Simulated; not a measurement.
# SrO (Fm-3m): Cs_Sr, q = 0, part 2 of 2

Wanted: the geometry of Cs_Sr at charge 0 in SrO (Fm-3m), and the states that it brings. We take a cell of 54 host atoms with 1 Sr taken out and 1 Cs put in.

Plane-wave PAW DFT, r2SCAN; relaxation and single points of a defect supercell.

So far: The structure; Geometry, r2SCAN.

**3. Single point**

Level of this step: plane-wave PAW DFT, r2SCAN; single point of a neutral defect supercell on the structure relaxed with r2SCAN; PAW set soft_1.

Defect states can disperse in a cell of this size, so the energy is taken again at a 2×2×2 shifted mesh, on the relaxed structure. This run also reports how far each state near the gap is spread, and the spin density at the nuclei.

The sampling is now a 2×2×2 shifted mesh.

Contents of q0_M1.point/input.yaml:

```yaml
crystal:
  checkpoint: "../q0_M1.relax.run"
  host: checkpoint
basis:
  ecutwfc: 500
  xc_grid: 2
hamiltonian:
  xc: r2scan
  pseudopotentials: { kind: paw, paw: { folder: soft_1 } }
kpoints:
  mp_grid: { grid: [2, 2, 2], shift: [0.5, 0.5, 0.5] }
magnetization:
  spin_polarized: true
  initial_magnetization: 1
  spin_locking: { lock_magnetization: hard }
scf:
  occupations: { method: fermi_dirac, width: 0.01 }
  max_iter: 60
output:
  forces: true
  eigenvalues: true
  charged_corrections:
    epsilon: 3.86
    static_epsilon: 21.43
    defect_position: [0.5, 0.5, 0.5]
  eigenstates: { localisation: true }
  populations: true
  efg: {}
checkpoint:
  read: "../q0_M1.relax.run"
  write: "../q0_M1.point.run"
  compress: false
  write_wavefunctions: false
  write_every: 100000
```

Run with:

```console
dft run input.yaml --threads 4 --pin off --max-ram 15073MiB --backend cpu --events-out ev --progress --plain --runs-dir out
```

Numbers of over 12 decimals in the logs are rounded to 6 here.

The program printed:

```text
[...]
crystal.checkpoint: the structure is that of <dir>, a `relax` run, at its step 6: its result, under r2scan at a charge of 0 e; 54 atoms read, 0 with a starting moment; crystal.structure_sha256 for this input is
Sr, Cs: output.efg is read without spin–orbit coupling, which moves field gradients at and beside such atoms by some per cent and up to a factor of two; PAW files take it under magnetization.noncollinear and magnetization.spin_orbit
[...]
Crystal: 54 atoms, lattice volume = 927.516 Å³
Basis set: ecut = 500 eV, 23505 PW (Γ), exchange–correlation on 160×160×160 points (8 copies of the dense FFT grid, shifted against one another)
Bands: 270, of which v1, the nominal top of the filled ones, is band 216 counted from 1 (215 counted from 0)
Symmetry: 1 space group operations
[...]
k-points: 4 of 8 (time reversal used)
[...]
Stability of the state it starts from, as read at its close in the collinear treatment: not read, because the mixer in use, unlike msr1, does not test its closes by its own steps (another_mixer); its run was given moments
Starting moments: Σ|m| = 1 μB on 54 of 54 sites; this step starts from the density that it was given
[...]
SCF iter   1: F=—  HF=-113556.157834 eV  |F-HF|=—  |Δ(HF+E_count)|=         —  Δρ=1.92e-3 (↑2.49e-4 ↓1.92e-3)  dr2=3.58e-2  dr2_τ=5.31e-4  dr2_m=7.73e-3  M=1.000 μB ∫|m|=1.178 μB  β_m=1.20  ethr=7.85e-6  ⟨swp⟩=9.5  Hψ=19822  notcnv=0  defer=74
[...]
spin=Collinear: Kerker preconditioning applied to the charge; magnetization (m = ρ↑ − ρ↓) channel mixes plain (no charge-response kernel on spin).
SCF iter   2: F=—  HF=-113556.161248 eV  |F-HF|=—  |Δ(HF+E_count)|=   3.41e-3  Δρ=2.99e-3 (↑6.41e-4 ↓2.99e-3)  dr2=1.61e-1  dr2_τ=1.25e-3  dr2_m=1.34e-2  M=1.000 μB ∫|m|=1.187 μB  β_m=1.20  ethr=7.85e-6  ⟨swp⟩=2.1  Hψ=4106  notcnv=0  defer=292
[...]
SCF iter  26: F=-113556.162822 eV  HF=-113556.162822 eV  |F-HF|=2.81e-9  |Δ(HF+E_count)|=  1.16e-10  Δρ=2.57e-7 (↑2.22e-7 ↓2.57e-7)  dr2=3.82e-9  dr2_τ=2.38e-11  dr2_m=9.99e-11  M=1.000 μB ∫|m|=1.174 μB  ethr=3.32e-12  ⟨swp⟩=2.2  Hψ=3902  notcnv=0
SCF 1 converged in 26 iterations: F = -113556.162822 eV  dr2 = 3.82e-9
[...]
at 1 of the mixer's solves, the last at iteration 2, it left a direction of its history that read negative out of its fit and stepped the other way along it
this state was not tested for a lower state beside it, because the mixer in use, unlike msr1, does not test its closes by its own steps (another_mixer; see scf.mixing.algorithm and scf.lower_state_search)
SCF converged after 26 iterations
Magnetization: 1.0000 μB (216.0000 up, 215.0000 down)
Absolute magnetization: 1.1725 μB (∫|ρ↑−ρ↓|, with the PAW one-centre terms)
[...]
Per-site moments (μB) at R_I (Å): [(-2.9329529523836342e-5, 1.062669), (0.091314, 1.053537), (-2.678848497097169e-5, 1.062503), [... 51 left out ...]
Free energy (F): -113556.162822 eV
[...]
Internal energy: -113556.145327 eV  (E = F + TS)
E sigma→0 (E₀):  -113556.154075 eV
Entropy (-TS):   -0.017495 eV (-0.324 meV/atom)
Fermi energy:    7.826937 (↑ 9.540611, ↓ 7.826937) eV
[...]
--- Forces (eV/Å), atoms counted from 1 ---
  atom   1  Sr    -0.00126220    -0.00293746     0.00207819
  atom   2  O      0.00047025     0.00012169     0.00099413
  [... 6 atoms left out ...]
  atom   9  Sr    -0.00189320    -0.00413984    -0.00316580
  [... 15 atoms left out ...]
  atom  25  Sr    -0.00400815    -0.00929084    -0.00120168
  [... 1 atom left out ...]
  atom  27  Cs    -0.00184248     0.00044430    -0.00027818
  [... 2 atoms left out ...]
  atom  30  O      0.03395259    -0.02503091     0.00476139
  [... 3 atoms left out ...]
  atom  34  O     -0.02578069     0.00749491    -0.02569111
  [... 1 atom left out ...]
  atom  36  O     -0.00590724     0.02589014    -0.03617636
  [... 6 atoms left out ...]
  atom  43  Sr    -0.00270668     0.00148694     0.00531881
  [... 2 atoms left out ...]
  atom  46  O      0.00433484    -0.02577455     0.03438588
  [... 1 atom left out ...]
  atom  48  O      0.02688263     0.00018269     0.02572972
  [... 3 atoms left out ...]
  atom  52  O     -0.03459185     0.02659466    -0.00439827
  [... 2 atoms left out ...]
  max |Σ_I F_I| component: 5.31e-3 eV/Å
--- PAW observables at the nuclei: V_zz in 10²¹ V/m², potentials from the cell's mean, atoms counted from 1 ---
  [... 16 lines on atoms farther from the defect left out ...]
  atom   9  Sr V_zz =    +2.711778   η = 0.5430   by run symmetry: allowed
            electrostatic potential = -5511.354112 V   contact ρ = 414135.810380 e/Å³   contact ρ_s (e/Å³): all electrons -0.058412, valence -0.055504
  [... 30 lines on atoms farther from the defect left out ...]
  atom  25  Sr V_zz =    +2.711580   η = 0.5480   by run symmetry: allowed
[...]
atom  27  Cs V_zz =    -2.272812   η = 0.3622   by run symmetry: allowed
[...]
atom  30  O  V_zz =    +1.373034   η = 0.0258   by run symmetry: allowed
[...]
atom  34  O  V_zz =    +1.449945   η = 0.0124   by run symmetry: allowed
[...]
atom  36  O  V_zz =    +1.285892   η = 0.0280   by run symmetry: allowed
[...]
atom  43  Sr V_zz =    +2.699386   η = 0.5715   by run symmetry: allowed
[...]
atom  46  O  V_zz =    +1.292812   η = 0.0274   by run symmetry: allowed
[...]
atom  48  O  V_zz =    +1.454140   η = 0.0123   by run symmetry: allowed
[...]
atom  52  O  V_zz =    +1.374442   η = 0.0255   by run symmetry: allowed
[...]
--- Band table (eV; the first three rows and the last of 8) ---
[...]
[... further k-points left out ...]
--- Löwdin populations: 54 sites ---
  site symbol       q [e]    m [muB]
     0     Sr      8.3321    -0.0001
     1      O      7.3420     0.0964
  [... 6 atoms left out ...]
     8     Sr      8.3258    -0.0014
  [... 15 atoms left out ...]
    24     Sr      8.3258    -0.0014
  [... 1 atom left out ...]
    26     Cs      8.1026     0.0465
  [... 2 atoms left out ...]
    29      O      7.3089     0.1509
  [... 3 atoms left out ...]
    33      O      7.3076     0.1533
  [... 1 atom left out ...]
    35      O      7.3104     0.1481
  [... 6 atoms left out ...]
    42     Sr      8.3259    -0.0014
  [... 2 atoms left out ...]
    45      O      7.3105     0.1480
  [... 1 atom left out ...]
    47      O      7.3077     0.1529
  [... 3 atoms left out ...]
    51      O      7.3088     0.1510
  [... 2 atoms left out ...]
  spilling = 0.017833 (of n_electrons = 431.000000)
```

It took 6.3 min on 4 threads of Arm Neoverse V2, shared host; peak memory 6.5 GiB.

The column dr2 measures how far the density is from self-consistency, as an energy; F and HF (Harris–Foulkes) agree once it is small.

Under r2SCAN at a 2×2×2 shifted mesh the largest force component on this structure is 0.04 eV/Å.

From eigenstates.tsv, first k-point; energies on the run's zero. The participation number counts the atoms that a state is spread over, of 54; bands count from 0.

| spin | band | energy (eV) | occupation | participation | largest share on | share |
| --- | --- | --- | --- | --- | --- | --- |
| down | 210 | 7.414 | 1.00 | 22.3 | O20 | 0.06 |
| down | 211 | 7.491 | 1.00 | 27.5 | O42 | 0.05 |
| down | 212 | 7.491 | 1.00 | 27.3 | O54 | 0.05 |
| down | 213 | 7.803 | 0.92 | 9.1 | O34 | 0.16 |
| down | 214 | 7.820 | 0.67 | 6.6 | O30 | 0.19 |
| down | 215 | 7.826 | 0.52 | 7.7 | O34 | 0.21 |
| down | 216 | 11.812 | 0.00 | 47.9 | Cs27 | 0.04 |
| down | 217 | 11.896 | 0.00 | 48.8 | Cs27 | 0.04 |
| down | 218 | 11.898 | 0.00 | 48.9 | Cs27 | 0.03 |
| down | 219 | 12.352 | 0.00 | 47.6 | Cs27 | 0.04 |
| down | 220 | 12.353 | 0.00 | 47.4 | Cs27 | 0.04 |
| up | 210 | 7.386 | 1.00 | 26.1 | O40 | 0.06 |
| up | 211 | 7.391 | 1.00 | 16.0 | O48 | 0.14 |
| up | 212 | 7.395 | 1.00 | 17.1 | O30 | 0.13 |
| up | 213 | 7.404 | 1.00 | 14.2 | O36 | 0.16 |
| up | 214 | 7.473 | 1.00 | 24.9 | O42 | 0.06 |
| up | 215 | 7.474 | 1.00 | 24.8 | O54 | 0.06 |
| up | 216 | 11.811 | 0.00 | 47.9 | Cs27 | 0.04 |
| up | 217 | 11.895 | 0.00 | 48.7 | Cs27 | 0.04 |
| up | 218 | 11.897 | 0.00 | 48.9 | Cs27 | 0.03 |
| up | 219 | 12.351 | 0.00 | 47.6 | Cs27 | 0.04 |
| up | 220 | 12.352 | 0.00 | 47.4 | Cs27 | 0.04 |

Valence electrons by atom (Löwdin), nearest atoms first, with the excess over far atoms of the same element, which can also hold differences between inequivalent host sites (the log counts sites from 0):

| atom | distance from the centre (Å) | electrons | excess |
| --- | --- | --- | --- |
| Cs27 | 0.01 | 8.103 | - |
| O34 | 2.78 | 7.308 | -0.064 |
| O46 | 2.79 | 7.310 | -0.062 |
| O30 | 2.79 | 7.309 | -0.063 |
| O52 | 2.79 | 7.309 | -0.063 |
| O36 | 2.79 | 7.310 | -0.062 |
| O48 | 2.79 | 7.308 | -0.064 |
| Sr25 | 3.65 | 8.326 | -0.003 |

The largest moments in the atoms' spheres: O34 0.14, O48 0.14, O52 0.14, O30 0.14, O36 0.14, O46 0.14 μB.

Isotropic hyperfine couplings from the contact spin densities (Fermi contact term with core polarisation, no dipolar part), the largest:

| atom | isotope | distance from the centre (Å) | contact spin density (e/Å³) | A (MHz) |
| --- | --- | --- | --- | --- |
| Cs27 | 133Cs | 0.01 | -0.308 | -27.0 |
| O34 | 17O | 2.78 | 0.139 | -12.5 |
| O48 | 17O | 2.79 | 0.138 | -12.4 |
| O52 | 17O | 2.79 | 0.137 | -12.3 |
| O30 | 17O | 2.79 | 0.137 | -12.3 |
| O36 | 17O | 2.79 | 0.134 | -12.0 |
| O46 | 17O | 2.79 | 0.134 | -12.0 |
| O2 | 17O | 7.73 | 0.0845 | -7.6 |
| Sr45 | 87Sr | 3.67 | -0.0584 | 1.7 |
| Sr9 | 87Sr | 3.66 | -0.0584 | 1.7 |

From the caveats of place-levels on the r2SCAN run of this state at a 2×2×2 shifted mesh, each cut to its opening words:

- charge 0 (1 μB): its alignment with the host at atomic sites is doubtful: the cell is too small to show whether the defect's potential has decayed: take a larger one
- charge 0 (1 μB): flagged: stability check not made

**4. What came out**

* charge: 0
* total moment: 1.00 μB, locked in the input
* energy gained in the first finished relaxation of this state as set up: 1.74 eV, from the randomly displaced start
* largest displacement from the ideal sites: 0.21 Å
* neighbours of Cs27: O 2.79, O 2.79, O 2.79, O 2.79, O 2.79, O 2.79 Å
* move of Cs27 off its site: 0.00 Å
* states at the filling edge: filled in part
* largest moment in an atom's sphere: 0.14 μB on O34; 5 others come within a tenth of that

In words: At charge 0 the cell relaxes by 1.74 eV from its start (a figure that depends in part on that start) in its first finished relaxation; after the last one (r2SCAN) atoms stand up to 0.21 Å from the ideal sites. place-levels (r2SCAN) holds charge 0 at 1 μB, and puts (+1/0) at 0.08 eV and (0/−1) at 0.42 eV above the valence top, with a gap of 3.80 eV. The energy fell by 1.740 eV from the randomly displaced start; against the sites as typed, O36 ends farthest off, by 0.21 Å, once the mean shift is taken out. Under r2SCAN at a 2×2×2 shifted mesh, some levels at the filling edge are filled in part, under a smearing of 0.01 eV. What this leaves open: r2SCAN makes the gap too small and tends to spread out bound carriers; spin–orbit coupling, which can matter with heavy atoms, is left out.

[Logs are printed without paths, hosts, clocks, repeated set-up lines and the standing remarks that a program may print on its own settings, such as how far it seeks lower states.]

[Hosts, paths, dates, database ids (printed as entryN), source tags and the programs' standing remarks are cut or masked in the printed files.]

[A defect's name tells the site on which it was built; relaxed atoms can leave that site.]

[For some hosts the program warned that the k-mesh of the response run may be too coarse for force constants and the static dielectric constant; such warnings are not shown here.]
